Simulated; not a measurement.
# CsO with a Cs vacancy: unfolded bands, part 2 of 3

Aim: the bands of CsO with a Cs vacancy unfolded onto the small cell's zone, to see what the defect does to them. Spin–orbit coupling is left out of the bands throughout.

DFT, PBEsol, plane-wave PAW, default files, scalar-relativistic.

So far. Step 2 (The host crystal): The largest force, 1.03 eV/Å, shows that the atoms would still move at this level, mesh and basis. At -1.8 GPa the cell is away from the equilibrium volume of this level: left free, it would shrink.

## (4) Unfolding onto the small cell

The supercell folds the bands of 4 small cells together. Projecting each state on the small cell's wave vectors undoes that and gives the initial-state part of what angle-resolved photoemission maps, without matrix elements.

Contents of input.yaml:

```yaml
crystal:
  lattice:
    - [-2.161, -3.215, -3.7585]
    - [6.483, 3.215, -3.7585]
    - [2.161, -9.645, 3.7585]
  atoms:
    - { symbol: Cs, position: [0.1314466556, 0.8326780598, 0.5842256571] }
    - { symbol: Cs, position: [0.4305547698, 0.3632397868, 0.3227803375] }
    - { symbol: Cs, position: [0.9545535224, 0.41659081, 0.8052978963] }
    - { symbol: Cs, position: [0.6789885755, 0.8720034943, 0.0516061463] }
    - { symbol: Cs, position: [0.7984746985, 0.0966939294, 0.4321228312] }
    - { symbol: Cs, position: [0.3367798302, 0.145972605, 0.9363108982] }
    - { symbol: Cs, position: [0.0694949683, 0.6228524106, 0.188021484] }
    - { symbol: O, position: [0.3110714096, -0.0083196763, 0.3005786501] }
    - { symbol: O, position: [0.5732158169, 0.511534463, 0.0649105174] }
    - { symbol: O, position: [0.0129672332, 0.4639464463, 0.5415941065], spin: 0.3 }
    - { symbol: O, position: [0.8385146535, 0.0474295258, 0.8154165381], spin: 0.3 }
    - { symbol: O, position: [0.1902038635, -0.0076237831, 0.189672548] }
    - { symbol: O, position: [0.4466600437, 0.5072506803, 0.9548022755] }
    - { symbol: O, position: [0.9354131596, 0.471384927, 0.423894488], spin: 0.3 }
    - { symbol: O, position: [0.7291607996, 0.0393663211, 0.701265626], spin: 0.3 }
magnetization:
  spin_polarized: true
kpoints:
  mp_grid: { grid: [4, 4, 2] }
scf:
  occupations: { method: fermi_dirac, width: 0.02 }
  n_extra_bands: 21
hamiltonian:
  xc: pbesol
  pseudopotentials: { kind: paw }
output:
  forces: true
  stress: true
  dos:
    projected: true
    de: 0.05
    e_range: [-30, 12]
    method: { smearing: { sigma: 0.1, scheme: gaussian } }
  eigenstates:
    kpoints:
      - [0.0, 0.0, 0.0]
      - [-0.0625, -0.0625, 0.0625]
      - [-0.125, -0.125, 0.125]
      - [-0.1875, -0.1875, 0.1875]
      - [-0.25, -0.25, 0.25]
      - [-0.3125, -0.3125, 0.3125]
      # [... 35 more points ...]
      - [-0.375, 0.375, 0.375]
      - [-0.4375, 0.4375, 0.4375]
    e_range: [-7.0, 6.0]
    unfold: { supercell_matrix: [[-1, -1, -1], [0, 1, 2], [-1, 1, -1]] }
```

On the command line:

```bash
$ dft run input.yaml --threads 2 --pin off --max-ram 6144MiB --backend cpu --events-out ev --progress --plain --runs-dir out
```

Numbers of over 12 decimals in the logs are rounded to 6 here.

The log of the run:

```text
[...]
Crystal: 15 atoms, lattice volume = 417.802 Å³
Basis set: ecut = 420 eV, 8121 PW (Γ), exchange–correlation on 80×120×144 points (8 copies of the dense FFT grid, shifted against one another)
Bands: 77, of which v1, the nominal top of the filled ones, is band 56 counted from 1 (55 counted from 0)
Symmetry: 1 space group operations
[...]
k-points: 20 of 32 (time reversal used)
[...]
Starting moments: Σ|m| = 1.2 μB on 4 of 15 sites
[...]
SCF iter   1: F=—  HF=-43602.641870 eV  |F-HF|=—  |Δ(HF+E_count)|=         —  Δρ=7.44e-2 (↑7.44e-2 ↓6.94e-2)  dr2=1.36e2  dr2_m=7.58e-2  M=0.905 μB ∫|m|=1.041 μB  β_m=0.30  ethr=3.10e-3  ⟨swp⟩=8.3  Hψ=16242  notcnv=0  defer=163
[...]
SCF iter   2: F=—  HF=-43585.746411 eV  |F-HF|=—  |Δ(HF+E_count)|=    1.69e1  Δρ=2.73e-2 (↑2.73e-2 ↓2.53e-2)  dr2=1.02e1  dr2_m=6.35e-2  M=0.841 μB ∫|m|=0.934 μB  β_m=0.30  ethr=3.10e-3  ⟨swp⟩=4.0  Hψ=6925  notcnv=0  defer=520
spin-set hold released at iteration 2 (site moments show no strong build): the magnetisation degrees of freedom join the quasi-Newton model from the next iteration; the mixer history was kept
SCF iter   3: F=—  HF=-43584.016263 eV  |F-HF|=—  |Δ(HF+E_count)|=    1.73e0  Δρ=1.93e-2 (↑1.87e-2 ↓1.93e-2)  dr2=5.58e0  dr2_m=1.36e-1  M=0.999 μB ∫|m|=1.080 μB  β_m=0.30  ethr=3.10e-3  ⟨swp⟩=2.9  Hψ=6003  notcnv=0  defer=620
[...]
SCF iter  30: F=-43582.539100 eV  HF=-43582.539100 eV  |F-HF|=1.49e-9  |Δ(HF+E_count)|=   2.04e-9  Δρ=4.68e-7 (↑2.27e-7 ↓4.68e-7)  dr2=3.40e-9  dr2_m=1.33e-10  M=0.982 μB ∫|m|=1.058 μB  ethr=1.30e-11  ⟨swp⟩=3.7  Hψ=7413  notcnv=0
SCF 1 converged in 30 iterations: F = -43582.539100 eV  dr2 = 3.40e-9
[...]
NSCF: frozen V_eff on 43 k-points
SCF converged after 30 iterations
Magnetization: 0.9819 μB (55.9909 up, 55.0091 down)
Absolute magnetization: 1.0585 μB (∫|ρ↑−ρ↓|, with the PAW one-centre terms)
[...]
Per-site moments (μB) at R_I (Å): [(-0.000115462, 1.159740), (0.00526087, 1.185111), (0.00242848, 1.193345), (0.00195609, 1.172977), (0.00131775, 1.174660), (0.00225224, 1.158749), (0.0024581, 1.179730), (0.045566, 0.602730), (0.055038, 0.601097), (0.114149, 0.585872), (0.110951, 0.589076), (0.048011, 0.602730), (0.051494, 0.601097), (0.121283, 0.585872), (0.108420, 0.589076)]
Free energy (F): -43582.539100 eV
[...]
Internal energy: -43582.526145 eV  (E = F + TS)
E sigma→0 (E₀):  -43582.532622 eV
Entropy (-TS):   -0.012955 eV (-0.864 meV/atom)
Fermi energy:    5.386009 eV
[...]
--- Forces (eV/Å), atoms counted from 1 ---
  atom   1  Cs     0.00422132    -0.00462454     0.00158134
  atom   2  Cs    -0.00032590    -0.00296635    -0.00095419
  atom   3  Cs     0.00443845     0.00136055    -0.00061466
  atom   4  Cs    -0.00188116     0.00144459    -0.00280035
  atom   5  Cs     0.00194818    -0.00316874     0.00131531
  atom   6  Cs    -0.00880336     0.00367642    -0.00088350
  atom   7  Cs    -0.00103083     0.00437664     0.00047129
  atom   8  O      0.00042908     0.00016381    -0.00021911
  atom   9  O      0.00275445     0.00529440    -0.00175225
  atom  10  O     -0.00432917     0.00450105    -0.00053075
  atom  11  O     -0.00102321    -0.00634108    -0.00045818
  atom  12  O      0.00255038     0.00015105     0.00558883
  atom  13  O      0.00304629    -0.01103649    -0.00098012
  atom  14  O     -0.00008837     0.00170080     0.00160496
  atom  15  O     -0.00190593     0.00549774    -0.00135714
  max |Σ_I F_I| component: 2.98e-5 eV/Å
--- Stress (GPa, compression-positive) ---
        0.085471      -0.016893      -0.120297
       -0.016893      -0.962786      -0.101894
       -0.120297      -0.101894      -0.838191
  P = ⅓ Tr σ = -0.5718 GPa (-5.718 kbar)
--- Band table (eV; the first three rows and the last of 40) ---
  k-point 0 ↑: bands = [... 52 lower, 5.0038, 5.0206, 5.1250, 5.3640, 7.4372, 8.1760, 8.4968, 8.5510, ... 17 higher]
  k-point 1 ↑: bands = [... 52 lower, 5.0325, 5.0762, 5.1039, 5.2630, 7.5885, 7.9012, 8.5615, 8.7068, ... 17 higher]
  k-point 2 ↑: bands = [... 52 lower, 4.9860, 5.0451, 5.1349, 5.3062, 7.7023, 8.2158, 8.4758, 8.5563, ... 17 higher]
  k-point 19 ↓: bands = [... 52 lower, 5.1406, 5.2195, 5.2571, 5.3620, 8.0489, 8.4548, 8.4935, 8.6505, ... 17 higher]
```

It took 5.1 min on 2 threads of Arm Neoverse V2, shared host; peak memory 1.6 GiB; 10 min of CPU time.

This step gave:

* smearing term TS: 0.01295 eV
* pressure: -0.5718 GPa
* zero of energy: Fermi level
* share of occupied states in no projected shell: 0.0113 of the occupied states in the window
* DOS at the Fermi level: 9.002 states/eV/cell

A(k,E), total, spin up over k along the path and E. Zero: Fermi level.

Ten even steps from '_' (0.08 eV⁻¹) to '@' (2.14 eV⁻¹), each cell a mean:
```
====++++========++####******++++==++++**++++======++++++**##
++++++++++++++++##%%%%##**++++++++++####**++**++++++++******
====--**%%%%@@@@@@%%%%%%**==----==++**====++**##++====++++++
==++**++******++====--==****++++++++++++==++####++++++**++--
++******------==++====++++****++**++--::==------==****++++++
======--======::........::======--::::================--....
==--..______________________::======--..________--==..______
____________________________________________________________
____________________________________________________________
::............____________....::::....................______
##%%%%%%########******############%%%%%%%%##############****
------======++++++++++++======----------==========--====++**
____________________________________________________________
____________________________________________________________
____________________________________________________________
________________..........______________________________....
========++++++++****####**++============++++++++====++****##
####**++++++++++++========****########****++++++**##**++====
::::----====--::::::........::::::::::::------==--::::::::::
----==================------------================----======
::::::..............::::::::::::::::............::::::::....
____________________________________________________________
```
Columns: k along the path (Å⁻¹) from 0 to 4.11 (not evenly spaced); rows upwards: E (eV) from -6.7 to 5.7.

A(k,E), total, spin dn over k along the path and E. Zero: Fermi level.

Ten even steps from '0' (0.07 eV⁻¹) to '9' (2.08 eV⁻¹), each cell a mean:
```
556555445786565545566555555568
555566668987665555776566556666
443688899888754345654667545566
557566654434675556654577556643
666633345445566665324333466555
444345421111244432244455444311
431000000000002444310000341000
100000000000000010000000000000
000000000000000000000000000000
543222222112234554332222444221
678999999999877677899999867899
211111222222222221111111222223
000000000000000000000000000000
000000000000000000000000000000
000000000000000000000000000000
000111111122111000001111001122
566666678888876556666666666788
776666654333456777666666666433
111222211111111111112222111111
444555554444444444554455444455
111100001111111111110000111100
000000000000000000000000000000
```
Columns: k along the path (Å⁻¹) from 0 to 4.11 (not evenly spaced); rows upwards: E (eV) from -6.7 to 5.7.

Peaks of A(k,E) at the labelled points: for each region the eleven nearest the zero at most, each over 6 % of that point's highest, less those above the energy where the solved bands run out; weight and spread sum the levels within three half widths or 0.3 eV, so near peaks share levels. Peaks of the spectral function, the first 40 of 49 rows:

| point | weight on | E (eV) | A (1/eV) | weight near the peak | rms spread of levels (eV) |
| --- | --- | --- | --- | --- | --- |
| Γ | total | -5.58 | 2.465 | 2.012 | 0.153 |
| Γ | total | -4.02 | 4.004 | 3.994 | 0.234 |
| Γ | total | -0.36 | 3.538 | 3.235 | 0.199 |
| Γ | total | 2.06 | 2.936 | 1.649 | 0.006 |
| Γ | total | 2.82 | 2.645 | 2.319 | 0.211 |
| Γ | total | 3.24 | 2.776 | 3.638 | 0.321 |
| Γ | total | 3.56 | 3.049 | 2.809 | 0.243 |
| Γ | total | 4.72 | 2.764 | 2.375 | 0.272 |
| Γ | total | 5.5 | 2.435 | 2.295 | 0.25 |
| X | total | -5.26 | 2.434 | 2.027 | 0.154 |
| X | total | -3.7 | 3.226 | 3.28 | 0.237 |
| X | total | -0.22 | 4.413 | 4.042 | 0.182 |
| X | total | 2.66 | 3.089 | 2.071 | 0.164 |
| X | total | 3.82 | 3.548 | 3.606 | 0.249 |
| X | total | 4.16 | 3.746 | 4.771 | 0.312 |
| X | total | 4.5 | 3.47 | 3.875 | 0.293 |
| X | total | 5.24 | 2.794 | 2.87 | 0.309 |
| F_2 | total | -5.42 | 2.252 | 2.014 | 0.157 |
| F_2 | total | -5.32 | 2.248 | 2.014 | 0.157 |
| F_2 | total | -3.64 | 3.913 | 3.589 | 0.201 |
| F_2 | total | -0.34 | 4.341 | 3.998 | 0.176 |
| F_2 | total | 3.2 | 2.678 | 2.294 | 0.265 |
| F_2 | total | 4.8 | 4.447 | 5.352 | 0.323 |
| F_2 | total | 5.54 | 3.326 | 3.368 | 0.292 |
| SIGMA_0 | total | -5.42 | 2.252 | 2.014 | 0.157 |
| SIGMA_0 | total | -5.32 | 2.248 | 2.014 | 0.157 |
| SIGMA_0 | total | -3.64 | 3.913 | 3.589 | 0.201 |
| SIGMA_0 | total | -0.34 | 4.341 | 3.998 | 0.176 |
| SIGMA_0 | total | 3.2 | 2.678 | 2.294 | 0.265 |
| SIGMA_0 | total | 4.8 | 4.447 | 5.352 | 0.323 |
| SIGMA_0 | total | 5.54 | 3.326 | 3.368 | 0.292 |
| Y_0 | total | -5.24 | 2.401 | 2.022 | 0.159 |
| Y_0 | total | -3.72 | 3.282 | 3.291 | 0.224 |
| Y_0 | total | -0.22 | 4.457 | 4.041 | 0.18 |
| Y_0 | total | 2.7 | 3.121 | 1.985 | 0.132 |
| Y_0 | total | 4.74 | 3.095 | 3.436 | 0.328 |
| Y_0 | total | 5.6 | 2.246 | 2.345 | 0.273 |
| U_0 | total | -5.24 | 2.401 | 2.022 | 0.159 |
| U_0 | total | -3.72 | 3.282 | 3.291 | 0.224 |
| U_0 | total | -0.22 | 4.457 | 4.041 | 0.18 |

The DOS has structure finer than the step of the table below, so its rows give means over 1 eV, whole bins alone (the curve runs from -23.9 to 5.62 eV). Peaks (eV: height): total -21.4: 31.9, -8.9: 30.5, -8.0: 32.9, -0.4: 32.2; Cs 5p -8.9: 27.7, -8.0: 31.6; O 2p -5.3: 14.5, -3.7: 20.7, -0.4: 29.7; Cs 6p -5.6: 1.02, -3.7: 2.39, 3.0: 0.340; O 2s -21.9: 4.21, -21.2: 5.24, -20.7: 7.81, -14.1: 19.5.

The DOS by E, zero at the Fermi level; means over each step; values in states/eV/cell:

| E (eV) | total | Cs 5p | O 2p | Cs 6p | O 2s | Cs 6s | Cs 5s |
| --- | --- | --- | --- | --- | --- | --- | --- |
| -23 | 0 | 0 | 0 | 0 | 0 | 0 | 0 |
| -22 | 7.84 | 0.0210 | 0.338 | 0 | 2.01 | 0.408 | 5.06 |
| -21 | 13.5 | 0.0495 | 0.652 | 0 | 4.27 | 0.498 | 8.05 |
| -20 | 0.634 | 0.00341 | 0.0559 | 0 | 0.407 | 0.0121 | 0.154 |
| -19 | 0 | 0 | 0 | 0 | 0 | 0 | 0 |
| -18 | 0 | 0 | 0 | 0 | 0 | 0 | 0 |
| -17 | 0 | 0 | 0 | 0 | 0 | 0 | 0 |
| -16 | 0 | 0 | 0 | 0 | 0 | 0 | 0 |
| -15 | 0.0314 | 7.0e-4 | 0.00351 | 0 | 0.0268 | 3.2e-4 | 0 |
| -14 | 7.97 | 0.123 | 0.840 | 0 | 6.90 | 0.0835 | 0 |
| -13 | 0 | 0 | 0 | 0 | 0 | 0 | 0 |
| -12 | 0 | 0 | 0 | 0 | 0 | 0 | 0 |
| -11 | 0 | 0 | 0 | 0 | 0 | 0 | 0 |
| -10 | 7.6e-4 | 6.8e-4 | 7.9e-5 | 0 | 0 | 0 | 0 |
| -9 | 18.2 | 16.5 | 1.30 | 0 | 0.112 | 0.239 | 0 |
| -8 | 23.8 | 22.7 | 0.754 | 0 | 0.126 | 0.200 | 0 |
| -7 | 0.0590 | 0.0580 | 7.3e-4 | 0 | 1.3e-4 | 1.1e-4 | 0 |
| -6 | 2.48 | 0 | 1.94 | 0.190 | 0.255 | 0.0665 | 0 |
| -5 | 6.01 | 0 | 4.90 | 0.346 | 0.555 | 0.136 | 0 |
| -4 | 14.0 | 0 | 12.3 | 1.26 | 0.0153 | 0.187 | 0 |
| -3 | 1.54 | 0 | 1.32 | 0.165 | 0.00161 | 0.0226 | 0 |
| -2 | 0 | 0 | 0 | 0 | 0 | 0 | 0 |
| -1 | 3.43 | 0 | 3.17 | 0.0209 | 9.0e-4 | 0.0247 | 0 |
| 0 | 12.6 | 0 | 11.7 | 0.116 | 0.00381 | 0.0706 | 0 |
| 1 | 3.5e-4 | 0 | 3.3e-4 | 8.2e-6 | 0 | 0 | 0 |
| 2 | 0.770 | 0 | 0.0547 | 0.0213 | 0.0583 | 0.530 | 0 |
| 3 | 7.98 | 0 | 0.657 | 0.198 | 0.248 | 3.66 | 0 |
| 4 | 12.2 | 0 | 2.33 | 0.0717 | 0.364 | 1.69 | 0 |
| 5 | 12.1 | 0 | 1.54 | 0.0431 | 0.203 | 1.12 | 0 |

Sums over each group's atoms; a table of it gives point samples, which can step over narrow peaks. DOS of the group against E, zero at the Fermi level; values in states/eV:

| E (eV) | Cs: Cs 5p | O: O 2p | Cs: Cs 6p | O: O 2s | Cs: Cs 6s | Cs: Cs 5s |
| --- | --- | --- | --- | --- | --- | --- |
| -22 | 0.0219 | 0.499 | 0 | 3.16 | 0.750 | 3.65 |
| -20 | 0 | 0 | 0 | 0 | 0 | 0 |
| -18 | 0 | 0 | 0 | 0 | 0 | 0 |
| -16 | 0 | 0 | 0 | 0 | 0 | 0 |
| -14 | 0.276 | 1.97 | 0 | 16.4 | 0.198 | 0 |
| -12 | 0 | 0 | 0 | 0 | 0 | 0 |
| -10 | 0 | 0 | 0 | 0 | 0 | 0 |
| -8 | 30.0 | 0.891 | 0 | 0.176 | 0.205 | 0 |
| -6 | 0 | 0.0651 | 0.00604 | 0.00819 | 0.00283 | 0 |
| -4 | 0 | 13.8 | 1.27 | 0.0176 | 0.234 | 0 |
| -2 | 0 | 0 | 0 | 0 | 0 | 0 |
| 0 | 0 | 8.65 | 0.101 | 0.00300 | 0.0472 | 0 |
| 2 | 0 | 0.0134 | 0.00323 | 0.0252 | 0.212 | 0 |
| 4 | 0 | 2.55 | 0.0682 | 0.396 | 1.54 | 0 |

This run's widths, added to any smearing of the DOS itself: Gaussian 0.6 eV, Lorentzian 0.05 eV plus 0.08 an eV of depth. Intensity against binding energy, zero at the Fermi level; values in % of the maximum within 13 eV:

| binding energy (eV) | 21.2 eV | 150 eV | 600 eV | 1486.7 eV | 9251.7 eV |
| --- | --- | --- | --- | --- | --- |
| -1 | 0.686 | 1.18 | 0.660 | 0.422 | 0.404 |
| 0 | 24.0 | 57.5 | 12.2 | 2.33 | 0.630 |
| 1 | 7.61 | 17.6 | 4.21 | 1.16 | 0.652 |
| 2 | 1.59 | 2.74 | 1.39 | 0.866 | 0.795 |
| 3 | 6.81 | 14.9 | 4.24 | 1.61 | 1.16 |
| 4 | 26.1 | 60.7 | 14.4 | 3.86 | 1.98 |
| 5 | 13.7 | 32.8 | 12.9 | 5.48 | 3.36 |
| 6 | 10.2 | 17.1 | 10.7 | 6.77 | 5.61 |
| 7 | 19.3 | 6.81 | 19.6 | 19.0 | 18.9 |
| 8 | 92.1 | 22.6 | 92.1 | 92.3 | 92.3 |
| 9 | 72.1 | 20.0 | 72.1 | 71.6 | 71.5 |
| 10 | 13.8 | 5.08 | 14.9 | 14.2 | 14.1 |
| 11 | 4.31 | 3.18 | 6.24 | 5.20 | 4.90 |
| 12 | - | 4.43 | 5.96 | 3.92 | 3.15 |
| 13 | - | 11.9 | 12.7 | 6.48 | 3.59 |
| 14 | - | 37.3 | 37.6 | 17.2 | 7.16 |
| 15 | - | 16.0 | 16.5 | 7.91 | 4.05 |
| 16 | - | 5.48 | 6.19 | 3.41 | 2.79 |
| 17 | - | 3.75 | 4.68 | 2.90 | 3.21 |
| 18 | - | 4.21 | 5.60 | 3.69 | 4.73 |
| 19 | - | 7.13 | 9.63 | 6.45 | 8.73 |
| 20 | - | 17.4 | 23.4 | 15.6 | 21.2 |
| 21 | - | 32.8 | 47.3 | 33.5 | 50.0 |
| 22 | - | 25.6 | 39.1 | 28.9 | 45.4 |
| 23 | - | 10.4 | 15.6 | 11.4 | 17.5 |

(Continued in part 3 of 3.)

[Logs are printed without paths, hosts, clocks, repeated set-up lines and the standing remarks that a program may print on its own settings, such as how far it seeks lower states.]

[Hosts, paths, dates, database ids (printed as entryN), source tags and the programs' standing remarks are cut or masked in the printed files.]

[Maps of the electrostatic potential energy from the program leave out the sawtooth potential of an applied field or a dipole correction, so their vacuum need not be flat; work functions include it.]
